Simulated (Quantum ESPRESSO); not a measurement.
## Angle-resolved view of the (001) face of hcp Mg (6-atom slab)

Wanted: the bands by layer, the work function or ionisation potential, and valence spectra of the (001) face of hcp Mg (6-atom slab).

From the literature, measured:
- Work function, clean Mg(0001) work function: 3.84 eV (clean Mg surface, quoted literature value; literature value quoted for comparison; surface orientation of the measured sample not stated explicitly). Quoted in “O adsorption and incipient oxidation of the Mg(0001) surface”, 2003, arxiv:cond-mat/0307038.
- Relaxation, expansion of first interlayer distance relative to bulk spacing: 1.7 % (clean Mg(0001), quoted literature value; literature value quoted for comparison; temperature not stated). Quoted in “O adsorption and incipient oxidation of the Mg(0001) surface”, 2003, arxiv:cond-mat/0307038.

Main program and level: Quantum ESPRESSO 7.5; DFT, PBEsol, plane waves, ultrasoft GBRV pseudopotentials, scalar-relativistic.

Report form: the programs' logs are mostly left out.

### Step 1. The starting structure

The cell holds 6 atoms: 6 Mg. Cell: a = 3.209 Å, b = 3.209 Å, c = 27.029 Å, α = 90.0°, β = 90.0°, γ = 60.0°. It derives from Mg. How the cell was made: stoichiometric; both faces alike; layers: 6. Regions: L1, 1 atom (1 Mg); L2, 1 atom (1 Mg); L3, 1 atom (1 Mg); rest, 3 atoms (3 Mg). Vacuum lies along c.

### Step 2. Relaxing the atoms

The cut or typed positions aren't at rest, and spectra shift with geometry, so the relaxation comes first. 2 atoms are held to stand for the bulk.

Input file relax.in:

```
&control
  calculation = 'relax'
  prefix = 'pes'
  outdir = './tmp'
  pseudo_dir = './pp'
  tprnfor = .true.
  nstep = 45
  forc_conv_thr = 0.00117
/
&system
  ibrav = 0
  nat = 6
  ntyp = 1
  ecutwfc = 40.0
  ecutrho = 200.0
  occupations = 'smearing'
  nbnd = 38
  smearing = 'fd'
  degauss = 0.00367
/
&electrons
  conv_thr = 3.6e-08
  mixing_beta = 0.3
  electron_maxstep = 120
  mixing_mode = 'local-TF'
/
&ions
/
ATOMIC_SPECIES
Mg 24.3050 mg_pbesol_v1.4.uspp.F.UPF
CELL_PARAMETERS angstrom
 3.209000000 0.000000000 0.000000000
 1.604500000 2.779075521 0.000000000
 0.000000000 0.000000000 27.028540000
ATOMIC_POSITIONS crystal
Mg 0.000000000 0.000000000 0.741014498
Mg 0.666666667 0.666666667 0.644608699
Mg 0.000000000 0.000000000 0.548202900 0 0 0
Mg 0.666666667 0.666666667 0.451797100 0 0 0
Mg 0.000000000 0.000000000 0.355391301
Mg 0.666666667 0.666666667 0.258985502
K_POINTS automatic
12 12 1 0 0 0
```

The run is started by

```sh
OMP_NUM_THREADS=1 mpirun -n 4 pw.x -nk 4 -in relax.in > relax.out
```

It took 6.4 min on 4 MPI ranks of Arm Neoverse V2, shared host; 26 min of CPU time.

Relaxation path:

| step | energy less that of the first step (eV) | largest force (eV/Å) |
| --- | --- | --- |
| 1 | 0.0000 | 0.0677 |
| 2 | -0.0002 | 0.0657 |
| 3 | -0.0004 | 0.0609 |
| 4 | -0.0007 | 0.0563 |
| 5 | -0.0011 | 0.0492 |
| 6 | -0.0017 | 0.0392 |
| 7 | -0.0024 | 0.0351 |
| 8 | -0.0031 | 0.0441 |
| 9 | -0.0035 | 0.0626 |
| 10 | -0.0036 | 0.0662 |
| 11 | -0.0038 | 0.0687 |
| 12 | -0.0041 | 0.0713 |
| 13 | -0.0046 | 0.0749 |
| 14 | -0.0052 | 0.0784 |
| 15 | -0.0059 | 0.0832 |

The atoms that moved most (Å):

| atom | dx | dy | dz | length |
| --- | --- | --- | --- | --- |
| Mg6 | 0.000 | 0.000 | 0.064 | 0.064 |
| Mg1 | 0.000 | 0.000 | -0.064 | 0.064 |
| Mg2 | 0.000 | 0.000 | -0.064 | 0.064 |
| Mg5 | 0.000 | 0.000 | 0.064 | 0.064 |

The relaxed structure:

```xyz
6
Lattice="3.2090 0.0000 0.0000 1.6045 2.7791 0.0000 0.0000 0.0000 27.0285" Properties=species:S:1:pos:R:3
Mg    0.0000    0.0000   19.9642
Mg    3.2090    1.8527   17.3590
Mg    0.0000    0.0000   14.8171
Mg    3.2090    1.8527   12.2114
Mg    0.0000    0.0000    9.6695
Mg    3.2090    1.8527    7.0643
```

Numbers from this step:

| Property | Result |
| --- | --- |
| free energy | -10213.1090 eV |
| Fermi energy | 1.494 eV |

The relaxation ends 1.0 meV an atom lower, with a reported largest force of 0.083 eV/Å.

### Step 3. Self-consistent run

The self-consistent run comes first.

Input file scf.in:

```
&control
  calculation = 'scf'
  prefix = 'pes'
  outdir = './tmp'
  pseudo_dir = './pp'
  tprnfor = .true.
/
&system
  ibrav = 0
  nat = 6
  ntyp = 1
  ecutwfc = 40.0
  ecutrho = 200.0
  occupations = 'smearing'
  nbnd = 39
  smearing = 'fd'
  degauss = 0.00367
/
&electrons
  conv_thr = 3.6e-08
  mixing_beta = 0.3
  electron_maxstep = 120
  mixing_mode = 'local-TF'
/
ATOMIC_SPECIES
Mg 24.3050 mg_pbesol_v1.4.uspp.F.UPF
CELL_PARAMETERS angstrom
 3.208999910 0.000000000 0.000000000
 1.604499960 2.779074150 0.000000000
 0.000000000 0.000000000 27.028539840
ATOMIC_POSITIONS crystal
Mg 0.000000000 0.000000000 0.738634010
Mg 0.666666670 0.666666670 0.642248230
Mg 0.000000000 0.000000000 0.548202900
Mg 0.666666670 0.666666670 0.451797100
Mg 0.000000000 0.000000000 0.357751770
Mg 0.666666670 0.666666670 0.261365990
K_POINTS automatic
12 12 1 0 0 0
```

The run is started by

```sh
OMP_NUM_THREADS=1 mpirun -n 4 pw.x -nk 4 -in scf.in > scf.out
```

Elapsed: 38 s, on 4 MPI ranks.

### Step 4. Planar potential and vacuum level

pp.x writes the bare plus Hartree potential and average.x takes its planar mean, whose flat part in the vacuum is the vacuum level.

Input file pp.in:

```
&inputpp
  prefix = 'pes'
  outdir = './tmp'
  filplot = 'v.dat'
  plot_num = 11
/
```

Input file average.in:

```
1
v.dat
1.0
400
3
3.779
```

The run is started by

```sh
OMP_NUM_THREADS=1 pp.x -in pp.in > pp.out
OMP_NUM_THREADS=1 average.x < average.in > average.out
```

Wall time 1.6 s (1 MPI rank).

This step gave:

- work function, upper face: 3.768 eV
- work function, lower face: 3.768 eV

The planar mean, electrostatic potential oscillates, so the rows of the table below give means over windows of 2.57 Å about each position, cut where the curve ends. Its maxima inside the range that stand out by 2 % of the span (Å: eV): 8.4: 1.03, 10.9: 0.884, 13.5: 1.08, 16.1: 0.884, 18.6: 1.03. Its minima: 7.0: -10.9, 9.7: -10.9, 12.2: -10.9, 14.8: -10.9, 17.4: -10.9, 20.0: -10.9.

From the Fermi level. Table of planar mean, electrostatic potential by z; means over each step:

| z (Å) | planar mean, electrostatic potential (eV) |
| --- | --- |
| 1.28 | 3.77 |
| 3.85 | 3.68 |
| 6.42 | -3.09 |
| 8.99 | -3.72 |
| 11.56 | -3.86 |
| 14.13 | -3.73 |
| 16.70 | -3.84 |
| 19.27 | -3.76 |
| 21.84 | 2.32 |
| 24.41 | 3.76 |

### Step 5. Bands by layer

The bands are solved at chosen points on the fixed potential, and their plane-wave coefficients give each state's share by layer.

bands.in, as its differences from scf.in of step 3:

```diff
@@ -1,3 +1,3 @@
 &control
-  calculation = 'scf'
+  calculation = 'bands'
   prefix = 'pes'
@@ -5,3 +5,3 @@
   pseudo_dir = './pp'
-  tprnfor = .true.
+  verbosity = 'high'
 /
@@ -23,2 +23,3 @@
   mixing_mode = 'local-TF'
+  diago_full_acc = .true.
 /
@@ -37,3 +38,12 @@
 Mg 0.666666670 0.666666670 0.261365990
-K_POINTS automatic
-12 12 1 0 0 0
+K_POINTS crystal
+48
+ -0.33333333 0.33333333 0.00000000 1
+ -0.36666667 0.31666667 0.00000000 1
+ -0.40000000 0.30000000 0.00000000 1
+ -0.43333333 0.28333333 0.00000000 1
+ -0.46666667 0.26666667 0.00000000 1
+ 0.50000000 0.25000000 0.00000000 1
+ ! [... 40 more points ...]
+ -0.36666667 0.26666667 0.00000000 1
+ -0.35000000 0.30000000 0.00000000 1
```

The run is started by

```sh
OMP_NUM_THREADS=1 mpirun -n 4 pw.x -nk 4 -in bands.in > bands.out
```

Wall time 35 s (4 MPI ranks).

A(k,E), total over k along the path and E. Zero: Fermi level.

Values in eV⁻¹, 12 rows by 16 columns, each cell a mean:
```
2.53 2.90 2.91 0.60 0.83 0.85 0.69 0.76 0.91 0.72 1.82 1.30 1.76 1.90 2.18 2.61
2.59 3.51 1.45 0.70 0.65 0.47 0.69 0.58 0.46 0.85 1.52 2.02 1.34 1.23 2.34 2.29
3.08 2.42 0.91 0.59 0.52 0.89 0.88 0.89 0.77 0.37 1.12 2.05 1.82 1.73 2.07 3.22
4.37 1.32 0.83 0.81 0.71 0.29 0.29 0.28 0.46 0.87 0.89 1.68 1.92 1.97 2.04 4.18
1.76 1.19 0.85 0.80 0.74 0.91 0.91 0.92 0.80 0.85 0.73 1.44 2.59 2.85 3.42 2.29
0.55 1.51 0.95 0.79 0.75 0.90 0.78 0.84 0.91 0.63 0.89 1.20 2.79 2.83 1.31 0.29
0.12 1.14 1.27 0.87 0.88 0.51 0.55 0.49 0.70 0.87 1.04 1.49 0.71 0.32 0.18 0.11
0.06 0.28 1.51 1.16 0.85 0.89 0.96 0.94 0.78 1.04 1.34 1.09 0.14 0.10 0.08 0.06
0.04 0.07 0.66 1.53 1.17 1.05 0.98 1.02 1.12 1.31 1.40 0.22 0.06 0.05 0.05 0.04
0.03 0.04 0.10 0.91 1.58 1.28 1.17 1.20 1.46 1.47 0.34 0.06 0.04 0.03 0.03 0.03
0.02 0.03 0.04 0.12 0.75 1.57 1.66 1.66 1.22 0.31 0.07 0.03 0.03 0.02 0.02 0.02
0.02 0.02 0.03 0.04 0.10 0.24 0.42 0.33 0.15 0.06 0.03 0.02 0.02 0.02 0.02 0.02
```
Columns: k along the path (Å⁻¹) from 0 to 3.09; rows upwards: E (eV) from -7.7 to 2.97.

A(k,E), top over k along the path and E. Zero: Fermi level.

Ten even steps from '0' (0.00 eV⁻¹) to '9' (1.00 eV⁻¹), each cell a mean:
```
456551023111111122144233333444
555842101232223310122334443255
547520220012221001223432112445
464221012100000122014433345444
553212101222222210022433322475
973121210011111000211243345449
642212121000000012112234432566
232111212211011221121233356543
022221121122222112202146654320
012212112110101121021224442100
001221210222222210112222110000
001222121001111012112210000000
000122212210001121122200000000
000022221122222112222100000000
000012222111111122221000000000
000001222232222322210000000000
000000122212221232200000000000
000000012233233221000000000000
000000001222222210000000000000
000000000011211000000000000000
000000000000000000000000000000
000000000000000000000000000000
```
Columns: k along the path (Å⁻¹) from 0 to 3.09; rows upwards: E (eV) from -7.7 to 2.97.

A(k,E), middle over k along the path and E. Zero: Fermi level.

Ten even steps from '0' (0.00 eV⁻¹) to '9' (0.93 eV⁻¹), each cell a mean:
```
633443000000000000142211122435
433662100000000000022122223365
446630110000000001223221112544
255310011100000011014323455532
446311000121111100013423322353
675110100001110000111242223248
962201010000000001011333222468
731110101100000110011332345459
222121010011111001102145544662
032112001000000011021145567410
012211210111111100211236642000
002221121000000002101221100000
000321102210001121012220000000
000222110122222100122300000000
000022211000100011223100000000
000003231111011112222000000000
000001313211111232220000000000
000000131233333213200000000000
000000013211111232000000000000
000000001233333310000000000000
000000000011221000000000000000
000000000000000000000000000000
```
Columns: k along the path (Å⁻¹) from 0 to 3.09; rows upwards: E (eV) from -7.7 to 2.97.

Peaks of A(k,E) at the labelled points: for each region the eleven nearest the zero at most, each over 6 % of that point's highest, and the highest may be left out; weight and spread sum the levels within three half widths or 0.3 eV, so near peaks share levels. Peaks of the spectral function, the first 40 of 60 rows:

| point | weight on | E (eV) | A (1/eV) | weight near the peak | rms spread of levels (eV) |
| --- | --- | --- | --- | --- | --- |
| K | total | -0.44 | 6.341 | 6 | 0.172 |
| K | total | -0.16 | 6.617 | 8 | 0.345 |
| K | total | 0.42 | 5.539 | 6 | 0.288 |
| K | total | 1.26 | 2.415 | 1 | 0 |
| K | total | 1.9 | 3.901 | 3 | 0.209 |
| K | total | 2.32 | 2.721 | 5 | 0.427 |
| K | total | 2.84 | 3.627 | 3 | 0.241 |
| K | top | -0.12 | 0.789 | 1.1 | 0.331 |
| K | top | 0.42 | 1.436 | 1.217 | 0.261 |
| K | top | 1.26 | 0.565 | 0.252 | 0 |
| K | top | 1.9 | 0.722 | 0.563 | 0.213 |
| K | top | 2.32 | 0.53 | 0.922 | 0.421 |
| K | top | 2.84 | 0.658 | 0.562 | 0.245 |
| K | middle | -0.48 | 1.53 | 1.062 | 0.126 |
| K | middle | 0.44 | 0.945 | 0.716 | 0.254 |
| K | middle | 1.26 | 0.26 | 0.078 | 0 |
| K | middle | 1.9 | 0.56 | 0.463 | 0.218 |
| K | middle | 2.34 | 0.503 | 0.956 | 0.414 |
| K | middle | 2.84 | 0.859 | 0.684 | 0.229 |
| Γ | total | -6.72 | 2.008 | 2 | 0.2 |
| Γ | total | -6.36 | 2.089 | 2 | 0.2 |
| Γ | total | -5.68 | 1.883 | 1 | 0 |
| Γ | total | -4.82 | 1.786 | 1 | 0 |
| Γ | total | -3.68 | 1.719 | 1 | 0 |
| Γ | total | -2.32 | 1.704 | 1 | 0 |
| Γ | total | -1.12 | 1.69 | 1 | 0 |
| Γ | total | 0.6 | 1.675 | 1 | 0 |
| Γ | total | 2.06 | 1.707 | 1 | 0 |
| Γ | top | -6.34 | 0.286 | 0.191 | 0.171 |
| Γ | top | -5.68 | 0.418 | 0.233 | 0 |
| Γ | top | -4.82 | 0.425 | 0.243 | 0 |
| Γ | top | -3.68 | 0.349 | 0.202 | 0 |
| Γ | top | -2.32 | 0.372 | 0.218 | 0 |
| Γ | top | -1.12 | 0.398 | 0.236 | 0 |
| Γ | top | 0.6 | 0.414 | 0.247 | 0 |
| Γ | top | 2.06 | 0.476 | 0.283 | 0 |
| Γ | middle | -6.74 | 0.498 | 0.32 | 0.102 |
| Γ | middle | -5.68 | 0.432 | 0.253 | 0 |
| Γ | middle | -4.82 | 0.149 | 0.069 | 0 |
| Γ | middle | -3.68 | 0.352 | 0.212 | 0 |

States with weight above 0.08 nearest the zero at K of the zone, within the window kept, -6.7 to 3.0 eV (levels that the program groups as degenerate share a row):

| E (eV) | weight, total | weight, top | weight, middle |
| --- | --- | --- | --- |
| -0.49 | 1.00 | 0.05 | 0.29 |
| -0.47 | 2.00 | 0.08 | 0.59 |
| -0.14 | 2.00 | 0.21 | 0.15 |
| -0.12 | 1.00 | 0.15 | 0.03 |
| 0.41 | 2.00 | 0.62 | 0.30 |
| 0.49 | 1.00 | 0.24 | 0.24 |
| 1.26 | 1.00 | 0.25 | 0.08 |
| 1.89 | 2.00 | 0.36 | 0.27 |
| 2.33 | 1.00 | 0.20 | 0.19 |
| 2.84 | 2.00 | 0.36 | 0.49 |

States with weight above 0.08 nearest the zero at Γ of the zone, within the window kept, -6.7 to 3.0 eV (levels that the program groups as degenerate share a row):

| E (eV) | weight, total | weight, top | weight, middle |
| --- | --- | --- | --- |
| -6.75 | 1.00 | 0.05 | 0.30 |
| -6.35 | 1.00 | 0.14 | 0.02 |
| -5.67 | 1.00 | 0.23 | 0.25 |
| -4.82 | 1.00 | 0.24 | 0.07 |
| -3.67 | 1.00 | 0.20 | 0.21 |
| -2.31 | 1.00 | 0.22 | 0.11 |
| -1.12 | 1.00 | 0.24 | 0.12 |
| 0.60 | 1.00 | 0.25 | 0.16 |
| 2.05 | 1.00 | 0.28 | 0.07 |

States with weight above 0.08 nearest the zero at M of the zone, within the window kept, -6.7 to 3.0 eV (levels that the program groups as degenerate share a row):

| E (eV) | weight, total | weight, top | weight, middle |
| --- | --- | --- | --- |
| -2.00 | 1.00 | 0.04 | 0.30 |
| -1.99 | 1.00 | 0.04 | 0.30 |
| -1.64 | 1.00 | 0.14 | 0.04 |
| -1.61 | 1.00 | 0.13 | 0.04 |
| -1.04 | 1.00 | 0.26 | 0.21 |
| -0.99 | 1.00 | 0.25 | 0.22 |
| -0.05 | 1.00 | 0.23 | 0.10 |
| 0.04 | 1.00 | 0.22 | 0.09 |
| 0.99 | 1.00 | 0.20 | 0.21 |
| 1.11 | 1.00 | 0.19 | 0.23 |

### Step 6. Results

* work function: 3.77 eV

The Fermi level of the (001) face of hcp Mg (6-atom slab) lies 3.77 eV below the vacuum. No level with weight over 0.3 between −3.0 and 3.0 eV at the labelled points has over 36 % of its weight in the top region and under 6 % in the middle, the test used here for a surface state; levels near these limits can still be surface states of a thicker slab. Against experiment, the work function is 3.77 eV here and 3.84 eV measured (quoted in “O adsorption and incipient oxidation of the Mg(0001) surface”, 2003, arxiv:cond-mat/0307038), 0.07 eV lower in the calculation. Small or evenly spaced maxima in the DOS and spectra can be ripples of the k-mesh or the slab's few quantum-well levels. The slab's own atoms span 12.9 Å, so bulk bands appear as a few quantum-well levels, and states of the two faces can mix.

[Logs are printed without paths, hosts, clocks, repeated set-up lines and the standing remarks that a program may print on its own settings, such as how far it seeks lower states.]

[Hosts, paths, dates, database ids (printed as entryN), source tags and the programs' standing remarks are cut or masked in the printed files.]

[Maps of the electrostatic potential energy from the unnamed code leave out the sawtooth potential of an applied field or a dipole correction, so their vacuum need not be flat; work functions include it.]
